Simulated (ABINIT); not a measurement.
# NaHO (R3m): G0W0 in ABINIT against the exchange cutoff

How does the gap of NaHO (R3m) converge in the exchange cutoff?

Method: LDA and many-body steps on it, plane waves, in ABINIT 10.8.3.

## Step 1: The structure

It takes space group R3m (No. 160, trigonal). The conventional cell has a = 3.811 Å, b = 3.811 Å, c = 7.622 Å, α = 90.00°, β = 90.00°, γ = 120.00°. Na has 3 H at 2.26 Å and 6 O at 2.44 to 2.65 Å nearest. Nearest to H lie 1 O at 0.97 Å and 3 Na at 2.26 Å. O has 1 H at 0.97 Å and 6 Na at 2.44 to 2.65 Å nearest. Farther neighbours and most contacts between anions are not listed.

Coordinates:

```cif
data_structure
_symmetry_space_group_name_H-M 'R3m:H'
_symmetry_Int_Tables_number 160
_cell_length_a 3.8113
_cell_length_b 3.8113
_cell_length_c 7.6215
_cell_angle_alpha 90.000
_cell_angle_beta 90.000
_cell_angle_gamma 120.000
_cell_volume 95.88
loop_
_atom_site_label
_atom_site_type_symbol
_atom_site_symmetry_multiplicity
_atom_site_Wyckoff_symbol
_atom_site_fract_x
_atom_site_fract_y
_atom_site_fract_z
_atom_site_occupancy
Na1 Na 3 a 0.33333 0.66667 0.68070 1
H1 H 3 a 0.33333 0.66667 0.27997 1
O1 O 3 a 0.33333 0.66667 0.15254 1
```

The cell and positions are those that the Materials Project relaxed with its own functionals (PBE, PBE+U or r2SCAN), kept fixed.

## Step 2: Screening, 4×4×4 mesh, 21 bands, screening to 106.1 eV

This step: ABINIT 10.8.3; RPA screening on LDA, plane waves, norm-conserving pseudopotentials.

The RPA dielectric matrix is built and inverted for each q.

The input, run.abi:

```
acell 3*1.0 Angstrom
rprim 
  1.905653384186 1.100229494321 2.540512334809
  -1.905653384186 1.100229494321 2.540512334809
  -0.000000000000 -2.200458988704 2.540512334782
ntypat 3
znucl 11 1 8
natom 3
typat 1 2 3
xred 
  0.014030000000 0.014030000000 0.014030000000
  0.613306000000 0.613306000000 0.613306000000
  0.485869000000 0.485869000000 0.485869000000
pp_dirpath "pseudos"
pseudos "Na.upf, H.upf, O.upf"
ecut 38
ngkpt 4 4 4
nshiftk 1
shiftk 0 0 0
kptopt 1
chksymbreak 0
istwfk *1
occopt 1
irdwfk 1
optdriver 3
nband 21
ecuteps 3.9
inclvkb 2
awtr 1
symchi 1
indata_prefix "in"
outdata_prefix "out"
tmpdata_prefix "tmp"
```

On the command line:

```console
> OMP_NUM_THREADS=1 mpirun -n 4 abinit run.abi > log
```

The program printed:

```text
.Version 10.8.3 of ABINIT. v10.8.2 released Aug 2026.

 Symmetries : space group R3 m (#160); Bravais hR (rhombohedral)
[... echo of the input left out ...]
== DATASET  1 ==================================================================
-   mpi_nproc: 4, omp_nthreads: 1 (-1 if OMP is not activated)

--- !DatasetInfo
iteration_state: {dtset: 1, }
dimensions: {natom: 3, nkpt: 13, mband: 21, nsppol: 1, nspinor: 1, nspden: 1, mpw: 2428, }
cutoff_energies: {ecut:  38.0, pawecutdg:  -1.0, }
electrons: {nelect:   1.60000000E+01, charge:   0.00000000E+00, occopt:   1.00000000E+00, tsmear:   1.00000000E-02, }

 SCREENING: Calculation of the susceptibility and dielectric matrices

 Based on a program developped by R.W. Godby, V. Olevano, G. Onida, and L. Reining.
 Incorporated in ABINIT by V. Olevano, G.-M. Rignanese, and M. Torrent.
.Using double precision arithmetic ; gwpc =  8

[... cell and pseudopotentials left out ...]
--------------------------------------------------------------------------------

 ==== K-mesh for the wavefunctions ====
 Number of points in the irreducible wedge :    13
[... list of points left out ...]
 Together with  6 symmetry operations and time-reversal symmetry
 yields    64 points in the full Brillouin Zone.

 ==== Q-mesh for the screening function ====
 Number of points in the irreducible wedge :    13
[... list of points left out ...]
 Together with  6 symmetry operations and time-reversal symmetry
 yields    64 points in the full Brillouin Zone.

 setmesh: FFT mesh size selected  =    24x   24x   24
          total number of points  =        13824

 vcoul_init : cutoff-mode = AUXILIARY_FUNCTION
 q-points for optical limit:   1
     1)      0.000010    0.000020    0.000030

- screening: taking advantage of time-reversal symmetry
- Maximum band index for partially occupied states nbvw = 8
- Remaining bands to be divided among processors   nbcw = 13
- Number of bands treated by each node ~3

 Number of electrons calculated from density =   16.0000; Expected =   16.0000
 average of density, n =  0.074186
 r_s =    1.4764
 omega_plasma =   26.2735 [eV]

 calculating chi0 at frequencies [eV] :
  1    0.000000E+00    0.000000E+00
  2    0.000000E+00    2.627347E+01

--------------------------------------------------------------------------------
  q-point number  1        q = ( 0.000000, 0.000000, 0.000000) [r.l.u.]
--------------------------------------------------------------------------------
[... chi0 elements left out ...]
 For q-point:  0.000010 0.000020 0.000030
  dielectric constant =   2.3347
  dielectric constant without local fields =   2.5317

  Average fulfillment of the sum rule on Im[epsilon] for q-point    1 :     16.81  [%]
[... wings left out ...]
  q-point number  2        q = ( 0.250000, 0.000000, 0.000000) [r.l.u.]
--------------------------------------------------------------------------------
[... chi0 elements left out ...]
  Average fulfillment of the sum rule on Im[epsilon] for q-point    2 :     33.66  [%]

 [... 11 further q-points ...]
```

Wall time 11 s (4 MPI ranks of Arm Neoverse N1, shared host); peak memory 0.42 GiB.

Numbers from this step:

| Quantity | Value |
| --- | --- |
| ε∞ with local fields, on this mesh, along the program's q direction | 2.335 |
| the same without local fields | 2.532 |
| plasma frequency | 26.27 eV |
| plane waves in the screening matrix | 77 |

Local fields lower ε∞ by 8 %. On a Γ-centred mesh this coarse the value itself is usually too large, while a short band sum pulls it down.

## Step 3: 3.8 Ha

This step: G0W0 on LDA, plane waves, norm-conserving pseudopotentials.

Edit run.abi of step 2 so:

```diff
@@ -24,8 +24,15 @@
 irdwfk 1
-optdriver 3
+optdriver 4
 nband 21
+gwcalctyp 0
+ecutsigx 3.8
+symsigma 1
+nkptgw 1
+kptgw 
+  0.0000000000 0.0000000000 0.0000000000
+bdgw 
+  7 11
 ecuteps 3.9
-inclvkb 2
-awtr 1
-symchi 1
+irdscr 1
+ppmodel 1
 indata_prefix "in"
```

The program printed:

```text
.Version 10.8.3 of ABINIT. v10.8.2 released Aug 2026.

 Symmetries : space group R3 m (#160); Bravais hR (rhombohedral)
[... echo of the input left out ...]
== DATASET  1 ==================================================================
-   mpi_nproc: 4, omp_nthreads: 1 (-1 if OMP is not activated)

--- !DatasetInfo
iteration_state: {dtset: 1, }
dimensions: {natom: 3, nkpt: 13, mband: 21, nsppol: 1, nspinor: 1, nspden: 1, mpw: 2428, }
cutoff_energies: {ecut:  38.0, pawecutdg:  -1.0, }
electrons: {nelect:   1.60000000E+01, charge:   0.00000000E+00, occopt:   1.00000000E+00, tsmear:   1.00000000E-02, }

 SIGMA: Calculation of the GW corrections

 Based on a program developped by R.W. Godby, V. Olevano, G. Onida, and L. Reining.
 Incorporated in ABINIT by V. Olevano, G.-M. Rignanese, and M. Torrent.
.Using double precision arithmetic ; gwpc =  8

[... cell and pseudopotentials left out ...]
--------------------------------------------------------------------------------

 ==== K-mesh for the wavefunctions ====
 Number of points in the irreducible wedge :    13
[... list of points left out ...]
 Together with  6 symmetry operations and time-reversal symmetry
 yields    64 points in the full Brillouin Zone.

 ==== Q-mesh for screening function ====
 Number of points in the irreducible wedge :    13
[... list of points left out ...]
 Together with  6 symmetry operations and time-reversal symmetry
 yields    64 points in the full Brillouin Zone.

 vcoul_init : cutoff-mode = AUXILIARY_FUNCTION
 q-points for optical limit:   1
     1)      0.000010    0.000020    0.000030
 setmesh: FFT mesh size selected  =    24x   24x   24
          total number of points  =        13824

 Number of electrons calculated from density =   16.0000; Expected =   16.0000
 average of density, n =  0.074186
 r_s =    1.4764
 omega_plasma =   26.2735 [eV]

 === KS Band Gaps ===
  >>>> For spin  1
   Minimum direct gap =   3.0749 [eV], located at k-point      :   0.0000  0.0000  0.0000
   Fundamental gap    =   3.0749 [eV], Top of valence bands at :   0.0000  0.0000  0.0000
                                       Bottom of conduction at :   0.0000  0.0000  0.0000
 SIGMA fundamental parameters:
 PLASMON POLE MODEL  1
 number of plane-waves for SigmaX                   77
 number of plane-waves for SigmaC and W             77
 number of plane-waves for wavefunctions          2413
 number of bands                                    21
 number of independent spin polarizations            1
 number of spinorial components                      1
 number of k-points in IBZ                          13
 number of q-points in IBZ                          13
 number of symmetry operations                       6
 number of k-points in BZ                           64
 number of q-points in BZ                           64
 number of frequencies for dSigma/dE                 9
 frequency step for dSigma/dE [eV]                0.25
 number of omega for Sigma on real axis              0
 max omega for Sigma on real axis  [eV]           0.00
 zcut for avoiding poles [eV]                     0.10

 EPSILON^-1 parameters (SCR file):
 dimension of the eps^-1 matrix on file             77
 dimension of the eps^-1 matrix used                77
 number of plane-waves for wavefunctions          2413
 number of bands                                    21
 number of q-points in IBZ                          13
 number of frequencies                               2
 number of real frequencies                          1
 number of imag frequencies                          1

 matrix elements of self-energy operator (all in [eV])

 Perturbative Calculation

--- !SelfEnergy_ee
iteration_state: {dtset: 1, }
kpoint     : [   0.000,    0.000,    0.000, ]
spin       : 1
KS_gap     :    3.075
QP_gap     :    5.207
Delta_QP_KS:    2.132
data: !SigmaeeData |
     Band     E0 <VxcDFT>   SigX SigC(E0)      Z dSigC/dE  Sig(E)    E-E0       E
        7  -0.702 -18.927 -22.528   4.505   0.785  -0.274 -18.217   0.710   0.008
        8  -0.702 -18.927 -22.528   4.505   0.785  -0.274 -18.217   0.710   0.008
        9   2.373 -10.279  -4.574  -2.419   0.865  -0.156  -7.437   2.842   5.215
       10  12.151  -7.750  -2.235  -2.857   0.864  -0.157  -5.453   2.297  14.449
       11  12.151  -7.750  -2.235  -2.857   0.864  -0.157  -5.453   2.297  14.449

== END DATASET(S) ==============================================================
================================================================================

 -outvars: echo values of variables after computation  --------
           etotal      0.0000000000E+00
            nband          21
             nkpt          13
          spgroup         160
 [... the other variables as echoed above ...]

 Calculation completed.
```

Wall time 3.5 s (4 MPI ranks); peak memory 0.33 GiB; 14 s of CPU time.

This step gave:

* G0W0 gap on the points computed: 5.207 eV
* starting gap on the mesh: 3.075 eV
* k of the valence top: 0, 0, 0
* k of the conduction bottom: 0, 0, 0
* Z at the valence top: 0.785
* Z at the conduction bottom: 0.865
* least direct G0W0 gap on the computed points: 5.207 eV

## Step 4: 7.6 Ha

Edit run.abi of step 3 so:

```diff
@@ -27,3 +27,3 @@
 gwcalctyp 0
-ecutsigx 3.8
+ecutsigx 7.6
 symsigma 1
```

The program printed:

```text
.Version 10.8.3 of ABINIT. v10.8.2 released Aug 2026.

 Symmetries : space group R3 m (#160); Bravais hR (rhombohedral)
[... echo of the input left out ...]
== DATASET  1 ==================================================================
-   mpi_nproc: 4, omp_nthreads: 1 (-1 if OMP is not activated)

--- !DatasetInfo
iteration_state: {dtset: 1, }
dimensions: {natom: 3, nkpt: 13, mband: 21, nsppol: 1, nspinor: 1, nspden: 1, mpw: 2428, }
cutoff_energies: {ecut:  38.0, pawecutdg:  -1.0, }
electrons: {nelect:   1.60000000E+01, charge:   0.00000000E+00, occopt:   1.00000000E+00, tsmear:   1.00000000E-02, }

 SIGMA: Calculation of the GW corrections

 Based on a program developped by R.W. Godby, V. Olevano, G. Onida, and L. Reining.
 Incorporated in ABINIT by V. Olevano, G.-M. Rignanese, and M. Torrent.
.Using double precision arithmetic ; gwpc =  8

[... cell and pseudopotentials left out ...]
--------------------------------------------------------------------------------

 ==== K-mesh for the wavefunctions ====
 Number of points in the irreducible wedge :    13
[... list of points left out ...]
 Together with  6 symmetry operations and time-reversal symmetry
 yields    64 points in the full Brillouin Zone.

 ==== Q-mesh for screening function ====
 Number of points in the irreducible wedge :    13
[... list of points left out ...]
 Together with  6 symmetry operations and time-reversal symmetry
 yields    64 points in the full Brillouin Zone.

 vcoul_init : cutoff-mode = AUXILIARY_FUNCTION
 q-points for optical limit:   1
     1)      0.000010    0.000020    0.000030
 setmesh: FFT mesh size selected  =    25x   25x   25
          total number of points  =        15625

 Number of electrons calculated from density =   16.0000; Expected =   16.0000
[...]
number of q-points in IBZ                          13
 number of symmetry operations                       6
 number of k-points in BZ                           64
 number of q-points in BZ                           64
 number of frequencies for dSigma/dE                 9
 frequency step for dSigma/dE [eV]                0.25
 number of omega for Sigma on real axis              0
 max omega for Sigma on real axis  [eV]           0.00
 zcut for avoiding poles [eV]                     0.10

 EPSILON^-1 parameters (SCR file):
 dimension of the eps^-1 matrix on file             77
 dimension of the eps^-1 matrix used                77
 number of plane-waves for wavefunctions          2413
 number of bands                                    21
 number of q-points in IBZ                          13
 number of frequencies                               2
 number of real frequencies                          1
 number of imag frequencies                          1

 matrix elements of self-energy operator (all in [eV])

 Perturbative Calculation

--- !SelfEnergy_ee
iteration_state: {dtset: 1, }
kpoint     : [   0.000,    0.000,    0.000, ]
spin       : 1
KS_gap     :    3.075
QP_gap     :    5.735
Delta_QP_KS:    2.660
data: !SigmaeeData |
     Band     E0 <VxcDFT>   SigX SigC(E0)      Z dSigC/dE  Sig(E)    E-E0       E
        7  -0.702 -18.927 -24.063   4.505   0.785  -0.274 -19.422  -0.495  -1.198
        8  -0.702 -18.927 -24.063   4.505   0.785  -0.274 -19.422  -0.495  -1.198
        9   2.373 -10.279  -5.357  -2.419   0.865  -0.156  -8.115   2.164   4.537
       10  12.151  -7.750  -2.305  -2.857   0.864  -0.157  -5.514   2.237  14.388
       11  12.151  -7.750  -2.305  -2.857   0.864  -0.157  -5.514   2.237  14.388

== END DATASET(S) ==============================================================
================================================================================

 -outvars: echo values of variables after computation  --------
           etotal      0.0000000000E+00
            nband          21
             nkpt          13
          spgroup         160
 [... the other variables as echoed above ...]

 Calculation completed.
```

It took 3.5 s on 4 MPI ranks; peak memory 0.33 GiB; 14 s of CPU time.

This step gave:

- G0W0 gap on the points computed: 5.735 eV
- starting gap on the mesh: 3.075 eV
- k of the valence top: 0, 0, 0
- k of the conduction bottom: 0, 0, 0
- Z at the valence top: 0.785
- Z at the conduction bottom: 0.865
- least direct G0W0 gap on the computed points: 5.735 eV

[end of part 1 of 2]

[Paths, hosts, dates, memory and timing lines, banners, echoed tables and standing remarks are left out of the program output.]

[Logs are printed without paths, hosts, clocks, repeated set-up lines and the standing remarks that a program may print on its own settings, such as how far it seeks lower states.]

[Runs of the session that timed out or met a known fault of the program may be left out.]

[Hosts, paths, dates, database ids (printed as entryN), source tags and the programs' standing remarks are cut or masked in the printed files.]

[G0W0 gaps are taken among the corrected bands and points alone; a level outside them can change the order at an edge.]

[Where the unnamed code stands beside ABINIT at settings called matched, ABINIT's density can come from a denser mesh and the files from another edition; pairs whose starting gaps differed by over 0.03 eV were left out, so agreement reads better than it is.]
